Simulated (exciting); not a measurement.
## Core excitons at the Mg K edge of NaMgF3

Wanted: the near-edge spectrum and the bound core excitons at the Mg K edge of NaMgF3.

Calculated with exciting sodium; X-ray absorption, core-level Bethe-Salpeter equation, exchange and statically screened direct term, Tamm-Dancoff, all-electron LAPW+lo LDA.

### 1. The starting structure

It takes space group Pm-3m (No. 221, cubic). Conventional cell: a = 3.951 Å, b = 3.951 Å, c = 3.951 Å, α = 90.00°, β = 90.00°, γ = 90.00°. Nearest to Mg lie 6 F at 1.98 Å. Nearest to Na lie 12 F at 2.79 Å. Nearest to F lie 2 Mg at 1.98 Å and 4 Na at 2.79 Å. Farther neighbours and most contacts between anions are not listed.

Coordinates:

```
Mg Na F
1.0
     3.95084    0.00000    0.00000
     0.00000    3.95084    0.00000
     0.00000    0.00000    3.95084
Mg Na F
1 1 3
Direct
  0.50000 0.50000 0.50000
  0.00000 0.00000 0.00000
  0.00000 0.50000 0.50000
  0.50000 0.00000 0.50000
  0.50000 0.50000 0.00000
```

Differences between curves are given as r.m.s. difference over r.m.s. height.

### 2. The self-consistent potential

The species files are the program's own, with muffin-tin radii set in the input.

Input file input.xml:

```
<input>
  <title>NaMgF3</title>
  <structure speciespath="." autormt="false" epslat="1.0e-5">
    <crystal>
      <basevect>7.4660036711 0.0000000000 0.0000000000</basevect>
      <basevect>0.0000000000 7.4660036711 0.0000000000</basevect>
      <basevect>0.0000000000 0.0000000000 7.4660036711</basevect>
    </crystal>
    <species speciesfile="Mg.xml" rmt="2.099">
      <atom coord="0.5000000000 0.5000000000 0.5000000000"/>
    </species>
    <species speciesfile="Na.xml" rmt="2.207">
      <atom coord="0.0000000000 0.0000000000 0.0000000000"/>
    </species>
    <species speciesfile="F.xml" rmt="1.522">
      <atom coord="0.0000000000 0.5000000000 0.5000000000"/>
      <atom coord="0.5000000000 0.0000000000 0.5000000000"/>
      <atom coord="0.5000000000 0.5000000000 0.0000000000"/>
    </species>
  </structure>
  <groundstate do="fromscratch" xctype="LDA_PW" ngridk="4 4 4" rgkmax="7" gmaxvr="14" nempty="8" swidth="0.001" maxscl="100" epsengy="1e-5"/>
</input>
```

The run is started by

```bash
$ OMP_NUM_THREADS=1 mpirun -n 2 exciting
```

Log:

```text
EXCITING SODIUM started
********************************************************************************
* Ground-state run starting from atomic densities                              *
********************************************************************************
+ Starting initialization                                                      +
 Lattice vectors (cartesian) :
      7.4660036711      0.0000000000      0.0000000000
      0.0000000000      7.4660036711      0.0000000000
      0.0000000000      0.0000000000      7.4660036711
 Reciprocal lattice vectors (cartesian) :
      0.8415727589      0.0000000000      0.0000000000
      0.0000000000      0.8415727589      0.0000000000
      0.0000000000      0.0000000000      0.8415727589
 Unit cell volume                           :     416.1640845904
 Brillouin zone volume                      :       0.5960394533
 Species :    1 (Mg)
     parameters loaded from                 :    Mg.xml
     name                                   :    magnesium
     nuclear charge                         :     -12.00000000
     electronic charge                      :      12.00000000
     atomic mass                            :   44305.30463000
     muffin-tin radius                      :       2.09900000
     # of radial points in muffin-tin       :     300
     atomic positions (lattice) :
       1 :   0.00000000  0.00000000  0.00000000
 Species :    2 (Na)
     parameters loaded from                 :    Na.xml
     name                                   :    sodium
     nuclear charge                         :     -11.00000000
     electronic charge                      :      11.00000000
     atomic mass                            :   41907.78700000
     muffin-tin radius                      :       2.20700000
     # of radial points in muffin-tin       :     300
     atomic positions (lattice) :
       1 :   0.50000000  0.50000000  0.50000000
 Species :    3 (F)
     parameters loaded from                 :    F.xml
     name                                   :    fluorine
     nuclear charge                         :      -9.00000000
     electronic charge                      :       9.00000000
     atomic mass                            :   34631.97043000
     muffin-tin radius                      :       1.52200000
     # of radial points in muffin-tin       :     250
     atomic positions (lattice) :
       1 :   0.50000000  0.00000000  0.00000000
       2 :   0.00000000  0.50000000  0.00000000
       3 :   0.00000000  0.00000000  0.50000000
 Total number of atoms per unit cell        :       5
 Spin treatment                             :    spin-unpolarised
 Number of Bravais lattice symmetries       :      48
 Number of crystal symmetries               :      48
 k-point grid                               :       4    4    4
 Total number of k-points                   :      10
 k-point set is reduced with crystal symmetries
 R^MT_min * |G+k|_max (rgkmax)              :       7.00000000
 Species with R^MT_min                      :       3 (F)
 Maximum |G+k| for APW functions            :       4.59921156
 Maximum |G| for potential and density      :      14.00000000
 G-vector grid sizes                        :      36    36    36
 Total number of G-vectors                  :   19309
 Maximum angular momentum used for
     APW functions                          :       8
     computing H and O matrix elements      :       8
     potential and density                  :       8
     inner part of muffin-tin               :       2
 Total nuclear charge                       :     -50.00000000
 Total electronic charge                    :      50.00000000
 Total core charge                          :      10.00000000
 Total valence charge                       :      40.00000000
 Number of empty states                     :       8
 Total number of valence states             :      29
 Maximum Hamiltonian size                   :     723
 Maximum number of plane-waves              :     692
 Total number of local-orbitals             :      31
 Exchange-correlation type                  :       3
     Perdew-Wang, Phys. Rev. B 45, 13244 (1992)
 Smearing scheme                            :    Gaussian
 Smearing width                             :       0.00100000
 Using multisecant Broyden potential mixing
+ Ending initialization                                                        +
********************************************************************************
* Groundstate module started                                                   *
********************************************************************************
 Output level for this task is set to normal
+ Self-consistent loop started                                                 +
 Density and potential initialised from atomic data
+ SCF iteration number :    1                                                  +
 Total energy                               :      -665.76274532
 _______________________________________________________________
 Fermi energy                               :        -0.01242774
 Kinetic energy                             :       656.47155696
 Coulomb energy                             :     -1262.73552577
 Exchange energy                            :       -55.77727218
 Correlation energy                         :        -3.72150432
 DOS at Fermi energy (states/Ha/cell)       :         0.00000000
 Electron charges :
     core                                   :        10.00000000
     core leakage                           :         0.00000008
     valence                                :        40.00000000
     interstitial                           :         4.71031114
     charge in muffin-tin spheres :
                  atom     1    Mg          :        10.45964491
                  atom     2    Na          :         9.95253010
                  atom     3     F          :         8.29250462
                  atom     4     F          :         8.29250462
                  atom     5     F          :         8.29250462
     total charge in muffin-tins            :        45.28968886
     total charge                           :        50.00000000
 Estimated fundamental gap                  :         0.28874363
        valence-band maximum at   10      0.5000  0.5000  0.5000
     conduction-band minimum at    1      0.0000  0.0000  0.0000
[... further iterations ...]
| Convergence targets achieved. Performing final SCF iteration                 +
 Total energy                               :      -659.64820438
 _______________________________________________________________
 Fermi energy                               :         0.04283932
 Kinetic energy                             :       658.32117325
 Coulomb energy                             :     -1259.08715919
 Exchange energy                            :       -55.18478935
 Correlation energy                         :        -3.69742910
 DOS at Fermi energy (states/Ha/cell)       :         0.00000000
 Electron charges :
     core                                   :        10.00000000
     core leakage                           :         0.00000008
     valence                                :        40.00000000
     interstitial                           :         5.34297956
     charge in muffin-tin spheres :
                  atom     1    Mg          :        10.55681570
                  atom     2    Na          :         9.98530735
                  atom     3     F          :         8.03829913
                  atom     4     F          :         8.03829913
                  atom     5     F          :         8.03829913
     total charge in muffin-tins            :        44.65702044
     total charge                           :        50.00000000
 Estimated fundamental gap                  :         0.20698434
        valence-band maximum at   10      0.5000  0.5000  0.5000
     conduction-band minimum at    1      0.0000  0.0000  0.0000
+ Self-consistent loop stopped                                                 +
 STATE.OUT is written
********************************************************************************
* Groundstate module stopped                                                   *
********************************************************************************
 Total time spent (seconds)                 :        58.18
- CAUTION! Warnings have been written in file WARNING.OUT !                    -
| EXCITING SODIUM stopped                                                      =
```

Elapsed: 60 s, on 2 MPI ranks of Arm Neoverse V2, shared host.

The warnings file holds hints only, no warning.

The mesh shows a gap of 5.63 eV. Core levels (Dirac, from the valence top):

```
atom  level  energy (eV)
  Mg  1s1/2      -1243.7
  Na  1s1/2      -1019.3
   F  1s1/2       -646.8
```

### 3. A richer basis for the empty states

Each species file gets more local orbitals, built from u and its energy derivative at 0.15 Ha and u at 0.9 Ha.

input.xml is that of step 2.

Input file SPECIES.xml, added lines:

```
<lo l="L">  <!-- L = 0, 1, 2 -->
  <wf matchingOrder="0" trialEnergy="0.1500" searchE="false"/>
  <wf matchingOrder="1" trialEnergy="0.1500" searchE="false"/>
  <wf matchingOrder="0" trialEnergy="0.9000" searchE="false"/>
</lo>
```

The run is started by

```bash
$ OMP_NUM_THREADS=1 mpirun -n 2 exciting
```

Log:

```text
EXCITING SODIUM started
********************************************************************************
* Ground-state run starting from atomic densities                              *
********************************************************************************
+ Starting initialization                                                      +
[... lattice and species ...]
 Spin treatment                             :    spin-unpolarised
 Number of Bravais lattice symmetries       :      48
[...]
+ Self-consistent loop stopped                                                 +
 STATE.OUT is written
********************************************************************************
* Groundstate module stopped                                                   *
********************************************************************************
 Total time spent (seconds)                 :        57.38
- CAUTION! Warnings have been written in file WARNING.OUT !                    -
| EXCITING SODIUM stopped                                                      =
[key lines of the parts left out:]
Total energy                               :      -659.64988786
Fermi energy                               :         0.04345422
```

The job ended after 58 s (2 MPI ranks).

Against the first ground state the total energy moves by -9 meV an atom and the gap by -0.01 eV.

(Part 1 of 3 ends here.)

[Banner, clock and machine lines of the logs are left out without a mark of their own.]

[Logs are printed without paths, hosts, clocks, repeated set-up lines and the standing remarks that a program may print on its own settings, such as how far it seeks lower states.]

[Hosts, paths, dates, database ids (printed as entryN), source tags and the programs' standing remarks are cut or masked in the printed files.]
